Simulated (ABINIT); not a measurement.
## One-shot and iterated GW across 7 crystals

Aim: the change of gap from eigenvalue and quasiparticle self-consistency over a set of crystals.

Gaps and energies not marked as measured are computed: ABINIT 10.8.3, plane waves, norm-conserving files.

In doubt: a PseudoDojo file used here is known to give poor structures and forces (in some of the runs), which bears on pressures, cells, forces and phonons.

### Step 1. Method

Loops that did not settle are left out of this table. Each loop was run until the gap settled to 0.01 to 0.02 eV. evGW0 updates the levels in G alone, evGW those in G and W, QSGW levels and orbitals. Where a scheme ran at other bands or cutoff, its change from its own G0W0 step is added to the G0W0 column.

One of the inputs, for ZnWO4 (P2/c):

```
acell 3*1.0 Angstrom
rprim 
  4.698600000000 0.000000000000 0.000000000000
  0.000000000000 5.729300000000 0.000000000000
  -0.052988409000 0.000000000000 4.936415614400
ntypat 3
znucl 30 74 8
natom 12
typat 1 1 2 2 3 3 3 3 3 3 3 3
xred 
  0.500000000000 0.684000000000 0.250000000000
  0.500000000000 0.316000000000 0.750000000000
  0.000000000000 0.182580000000 0.250000000000
  0.000000000000 0.817420000000 0.750000000000
  0.216900000000 0.105100000000 0.936300000000
  0.783100000000 0.105100000000 0.563700000000
  0.783100000000 0.894900000000 0.063700000000
  0.216900000000 0.894900000000 0.436300000000
  0.256500000000 0.377700000000 0.399600000000
  0.743500000000 0.377700000000 0.100400000000
  0.743500000000 0.622300000000 0.600400000000
  0.256500000000 0.622300000000 0.899600000000
pp_dirpath "pseudos"
pseudos "Zn.upf, W.upf, O.upf"
ecut 36
ngkpt 2 2 2
nshiftk 1
shiftk 0 0 0
kptopt 1
chksymbreak 0
istwfk *1
occopt 1
irdwfk 1
optdriver 4
nband 146
gwcalctyp 0
ecutsigx 36
symsigma 1
nkptgw 2
kptgw 
  0.0000000000 0.5000000000 0.0000000000
  0.0000000000 0.0000000000 0.0000000000
bdgw 
  57 60
  57 60
ecuteps 3.9
irdscr 1
ppmodel 1
indata_prefix "in"
outdata_prefix "out"
tmpdata_prefix "tmp"
```

### Step 2. The crystals

```
         crystal  space group  atoms  Å³/atom   start   mesh  bands  screening cutoff (eV)
    ZnWO4 (P2/c)         P2/c     12     11.1     LDA  2×2×2    146                  106.1
SiC (Moissanite)       P6_3mc     12     10.4     PBE  6×6×1    175                  130.6
     ZnS2 (Pa-3)         Pa-3     12     17.5     LDA  2×2×2    258                  106.1
    LiNbO3 (R3c)          R3c     10     10.6     PBE  4×4×4    233                  130.6
 Cs2SnI6 (Fm-3m)        Fm-3m      9     43.7     PBE  2×2×2    308                   89.8
  CsCu2I3 (Cmcm)         Cmcm     12     35.3     LDA  1×1×2    348                  106.1
    AlCl3 (C2/m)         C2/m      8     22.1  PBEsol  2×2×2    239                  130.6
```

### Step 3. Gaps on the mesh

In eV.

```
         crystal  start  G0W0  evGW0
    ZnWO4 (P2/c)   2.88  4.86   5.13
SiC (Moissanite)   2.02  2.61   2.71
     ZnS2 (Pa-3)   1.64  2.67   2.82
    LiNbO3 (R3c)   3.62  5.08   5.32
 Cs2SnI6 (Fm-3m)   0.17  1.35   1.50
  CsCu2I3 (Cmcm)   1.75  2.93   3.14
    AlCl3 (C2/m)   5.15  7.84   8.16
```

### Step 4. Differences

```
treatment  crystals  mean change from G0W0 (eV)  least   most  mean change (% of the gap)
    evGW0         7                       +0.21  +0.10  +0.32                          +6
```

### Step 5. Outcome

* crystals: 7
* against G0W0: evGW0, +0.21 eV on average

**Reading.** Against G0W0 the mean changes are +0.21 eV (evGW0). With W fixed, the step comes from the poles of G moving away from the gap. Relative to its gap, Cs2SnI6 (Fm-3m) responds most to evGW0: +0.15 eV on 1.35 eV. For evGW0 the change grows with the gap (correlation 0.87). Vertex terms are left out. For CsCu2I3 and ZnWO4: a d shell, filled or nearly so, lies near the gap. One-shot GW converges very slowly in bands there, not always from below, and on a semilocal start the gap tends to come out low; starts rich in exact exchange can overshoot instead. For Cs2SnI6, CsCu2I3, LiNbO3 and ZnWO4: the many-body steps are scalar-relativistic: spin-orbit coupling is not in them.

Wall times in the study that this comes from, which may hold more runs than are used here (ABINIT), on shared hosts:

| run | level | formula | atoms | k-mesh | cutoff | bands | screening cutoff | frequencies | hardware | runs | wall time |
| --- | --- | --- | --- | --- | --- | --- | --- | --- | --- | --- | --- |
| SCF | PBEsol | AlCl3 | 8 | 4×4×4 | 25 Ha | – | – | – | 8 MPI ranks of Arm Neoverse V2 | 1 | 49 s |
| bands | PBEsol | AlCl3 | 8 | – | 25 Ha | – | – | – | 8 MPI ranks of Arm Neoverse V2 | 1 | 37 s |
| states at fixed density | PBEsol | AlCl3 | 8 | 2×2×2 | 25 Ha | 261 | – | – | 6 MPI ranks of Arm Neoverse V2 | 1 | 2.4 min |
| screening | PBEsol | AlCl3 | 8 | 2×2×2 | 25 Ha | 239 | 4.8 Ha | plasmon pole | 8 MPI ranks of Arm Neoverse V2 | 1 | 94 s |
| G0W0 self-energy | PBEsol | AlCl3 | 8 | 2×2×2 | 25 Ha | 239 | 4.8 Ha | plasmon pole | 8 MPI ranks of Arm Neoverse V2 | 1 | 41 s |
| evGW0 self-energy, one cycle | PBEsol | AlCl3 | 8 | 2×2×2 | 25 Ha | 239 | 4.8 Ha | plasmon pole | 8 MPI ranks of Arm Neoverse V2 | 4 | 8.8 to 9.8 min each |
| screening, one cycle | PBEsol | AlCl3 | 8 | 2×2×2 | 25 Ha | 239 | 4.8 Ha | plasmon pole | 8 MPI ranks of Arm Neoverse V2 | 4 | 44 to 55 s each |
| evGW self-energy, one cycle | PBEsol | AlCl3 | 8 | 2×2×2 | 25 Ha | 239 | 4.8 Ha | plasmon pole | 8 MPI ranks of Arm Neoverse V2 | 1 | 9.1 min |
| SCF | LDA | CsCu2I3 | 12 | 4×4×4 | 38 Ha | – | – | – | 32 MPI ranks of AMD EPYC 7R43 (Zen 3) | 1 | 16 min |
| bands | LDA | CsCu2I3 | 12 | – | 38 Ha | – | – | – | 32 MPI ranks of AMD EPYC 7R43 (Zen 3) | 1 | 11 min |
| states at fixed density | LDA | CsCu2I3 | 12 | 1×1×2 | 38 Ha | 382 | – | – | 32 MPI ranks of AMD EPYC 7R43 (Zen 3) | 1 | 22 min |
| screening | LDA | CsCu2I3 | 12 | 1×1×2 | 38 Ha | 348 | 3.9 Ha | plasmon pole | 32 MPI ranks of AMD EPYC 7R43 (Zen 3) | 1 | 4.3 min |
| G0W0 self-energy | LDA | CsCu2I3 | 12 | 1×1×2 | 38 Ha | 348 | 3.9 Ha | plasmon pole | 32 MPI ranks of AMD EPYC 7R43 (Zen 3) | 1 | 16 s |
| evGW0 self-energy, one cycle | LDA | CsCu2I3 | 12 | 1×1×2 | 38 Ha | 348 | 3.9 Ha | plasmon pole | 32 MPI ranks of AMD EPYC 7R43 (Zen 3) | 3 | 4.1 to 4.3 min each |
| screening, one cycle | LDA | CsCu2I3 | 12 | 1×1×2 | 38 Ha | 348 | 3.9 Ha | plasmon pole | 32 MPI ranks of AMD EPYC 7R43 (Zen 3) | 6 | 36 s to 3.6 min each |
| evGW self-energy, one cycle | LDA | CsCu2I3 | 12 | 1×1×2 | 38 Ha | 348 | 3.9 Ha | plasmon pole | 32 MPI ranks of AMD EPYC 7R43 (Zen 3) | 2 | 4.7 to 4.8 min each |
| SCF | PBE | Cs2SnI6 | 9 | 4×4×4 | 38 Ha | – | – | – | 8 MPI ranks of Arm Neoverse V1 | 1 | 7 min |
| states at fixed density | PBE | Cs2SnI6 | 9 | 2×2×2 | 38 Ha | 338 | – | – | 3 MPI ranks × 2 threads of Arm Neoverse V1 | 1 | 11 min |
| screening | PBE | Cs2SnI6 | 9 | 2×2×2 | 38 Ha | 308 | 3.3 Ha | plasmon pole | 8 MPI ranks of Arm Neoverse V1 | 1 | 11 min |
| G0W0 self-energy | PBE | Cs2SnI6 | 9 | 2×2×2 | 38 Ha | 308 | 3.3 Ha | plasmon pole | 8 MPI ranks of Arm Neoverse V1 | 1 | 36 s |
| evGW0 self-energy, one cycle | PBE | Cs2SnI6 | 9 | 2×2×2 | 38 Ha | 308 | 3.3 Ha | plasmon pole | 8 MPI ranks of Arm Neoverse V1 | 4 | 8.4 min each |
| SCF | PBE | LiNbO3 | 10 | 6×6×6 | 37 Ha | – | – | – | 32 MPI ranks of Arm Neoverse V2 | 1 | 39 s |
| bands | PBE | LiNbO3 | 10 | – | 37 Ha | – | – | – | 32 MPI ranks of Arm Neoverse V2 | 1 | 17 s |
| states at fixed density | PBE | LiNbO3 | 10 | 4×4×4 | 37 Ha | 255 | – | – | 32 MPI ranks of Arm Neoverse V2 | 1 | 2.4 min |
| screening | PBE | LiNbO3 | 10 | 4×4×4 | 37 Ha | 233 | 4.8 Ha | plasmon pole | 32 MPI ranks of Arm Neoverse V2 | 1 | 4.9 min |
| G0W0 self-energy | PBE | LiNbO3 | 10 | 4×4×4 | 37 Ha | 233 | 4.8 Ha | plasmon pole | 32 MPI ranks of Arm Neoverse V2 | 1 | 24 s |
| evGW0 self-energy, one cycle | PBE | LiNbO3 | 10 | 4×4×4 | 37 Ha | 233 | 4.8 Ha | plasmon pole | 32 MPI ranks of Arm Neoverse V2 | 3 | 13 to 16 min each |
| screening, one cycle | PBE | LiNbO3 | 10 | 4×4×4 | 37 Ha | 233 | 4.8 Ha | plasmon pole | 32 MPI ranks of Arm Neoverse V2 | 4 | 62 s to 4.6 min each |
| evGW self-energy, one cycle | PBE | LiNbO3 | 10 | 4×4×4 | 37 Ha | 233 | 4.8 Ha | plasmon pole | 32 MPI ranks of Arm Neoverse V2 | 1 | 14 min |
| SCF | LDA | ZnS2 | 12 | 4×4×4 | 30 Ha | – | – | – | 4 MPI ranks of Intel Xeon Platinum 8488C (Sapphire Rapids) | 1 | 3.2 min |
| bands | LDA | ZnS2 | 12 | – | 30 Ha | – | – | – | 4 MPI ranks of Intel Xeon Platinum 8488C (Sapphire Rapids) | 1 | 2.9 min |
| states at fixed density | LDA | ZnS2 | 12 | 2×2×2 | 30 Ha | 282 | – | – | 4 MPI ranks of Intel Xeon Platinum 8488C (Sapphire Rapids) | 1 | 3.3 min |
| screening | LDA | ZnS2 | 12 | 2×2×2 | 30 Ha | 258 | 3.9 Ha | plasmon pole | 4 MPI ranks of Intel Xeon Platinum 8488C (Sapphire Rapids) | 1 | 5.4 min |
| G0W0 self-energy | LDA | ZnS2 | 12 | 2×2×2 | 30 Ha | 258 | 3.9 Ha | plasmon pole | 4 MPI ranks of Intel Xeon Platinum 8488C (Sapphire Rapids) | 1 | 14 s |
| evGW0 self-energy, one cycle | LDA | ZnS2 | 12 | 2×2×2 | 30 Ha | 258 | 3.9 Ha | plasmon pole | 4 MPI ranks of Intel Xeon Platinum 8488C (Sapphire Rapids) | 4 | 16 min each |
| screening, one cycle | LDA | ZnS2 | 12 | 2×2×2 | 30 Ha | 258 | 3.9 Ha | plasmon pole | 4 MPI ranks of Intel Xeon Platinum 8488C (Sapphire Rapids) | 4 | 82 s to 4.5 min each |
| evGW self-energy, one cycle | LDA | ZnS2 | 12 | 2×2×2 | 30 Ha | 258 | 3.9 Ha | plasmon pole | 4 MPI ranks of Intel Xeon Platinum 8488C (Sapphire Rapids) | 1 | 16 min |
| SCF | PBE | SiC | 12 | 6×6×2 | 37 Ha | – | – | – | 8 MPI ranks of Arm Neoverse V2 | 1 | 31 s |
| bands | PBE | SiC | 12 | – | 37 Ha | – | – | – | 8 MPI ranks of Arm Neoverse V2 | 1 | 36 s |
| states at fixed density | PBE | SiC | 12 | 6×6×1 | 37 Ha | 191 | – | – | 8 MPI ranks of Arm Neoverse V2 | 1 | 79 s |
| screening | PBE | SiC | 12 | 6×6×1 | 37 Ha | 175 | 4.8 Ha | plasmon pole | 8 MPI ranks of Arm Neoverse V2 | 1 | 1.8 min |
| G0W0 self-energy | PBE | SiC | 12 | 6×6×1 | 37 Ha | 175 | 4.8 Ha | plasmon pole | 8 MPI ranks of Arm Neoverse V2 | 1 | 17 s |
| evGW0 self-energy, one cycle | PBE | SiC | 12 | 6×6×1 | 37 Ha | 175 | 4.8 Ha | plasmon pole | 8 MPI ranks of Arm Neoverse V2 | 3 | 12 to 13 min each |
| screening, one cycle | PBE | SiC | 12 | 6×6×1 | 37 Ha | 175 | 4.8 Ha | plasmon pole | 8 MPI ranks of Arm Neoverse V2 | 4 | 37 to 52 s each |
| evGW self-energy, one cycle | PBE | SiC | 12 | 6×6×1 | 37 Ha | 175 | 4.8 Ha | plasmon pole | 8 MPI ranks of Arm Neoverse V2 | 1 | 12 min |
| SCF | LDA | ZnWO4 | 12 | 4×4×4 | 36 Ha | – | – | – | 4 MPI ranks of Intel Xeon Platinum 8124M at 3.00GHz (Skylake/Cascade Lake) | 1 | 14 min |
| bands | LDA | ZnWO4 | 12 | – | 36 Ha | – | – | – | 4 MPI ranks of Intel Xeon Platinum 8124M at 3.00GHz (Skylake/Cascade Lake) | 1 | 6.9 min |
| states at fixed density | LDA | ZnWO4 | 12 | 2×2×2 | 36 Ha | 160 | – | – | 4 MPI ranks of Intel Xeon Platinum 8124M at 3.00GHz (Skylake/Cascade Lake) | 1 | 3.9 min |
| screening | LDA | ZnWO4 | 12 | 2×2×2 | 36 Ha | 146 | 3.9 Ha | plasmon pole | 4 MPI ranks of Intel Xeon Platinum 8124M at 3.00GHz (Skylake/Cascade Lake) | 1 | 6.7 min |
| G0W0 self-energy | LDA | ZnWO4 | 12 | 2×2×2 | 36 Ha | 146 | 3.9 Ha | plasmon pole | 4 MPI ranks of Intel Xeon Platinum 8124M at 3.00GHz (Skylake/Cascade Lake) | 1 | 35 s |
| evGW0 self-energy, one cycle | LDA | ZnWO4 | 12 | 2×2×2 | 36 Ha | 146 | 3.9 Ha | plasmon pole | 4 MPI ranks of Intel Xeon Platinum 8124M at 3.00GHz (Skylake/Cascade Lake) | 3 | 14 to 20 min each |
| screening, one cycle | LDA | ZnWO4 | 12 | 2×2×2 | 36 Ha | 146 | 3.9 Ha | plasmon pole | 4 MPI ranks of Intel Xeon Platinum 8124M at 3.00GHz (Skylake/Cascade Lake) | 4 | 75 s to 2.8 min each |
| evGW self-energy, one cycle | LDA | ZnWO4 | 12 | 2×2×2 | 36 Ha | 146 | 3.9 Ha | plasmon pole | 4 MPI ranks of Intel Xeon Platinum 8124M at 3.00GHz (Skylake/Cascade Lake) | 1 | 14 min |

Each time is that of one step. Some steps read the files of earlier runs, which need not all be listed here.

[Logs are printed without paths, hosts, clocks, repeated set-up lines and the standing remarks that a program may print on its own settings, such as how far it seeks lower states.]

[Left out beforehand: crystals with runaway screening, known faults of the files or negative or very small gaps, and measured values struck by readers.]

[Hosts, paths, dates, database ids (printed as entryN), source tags and the programs' standing remarks are cut or masked in the printed files.]
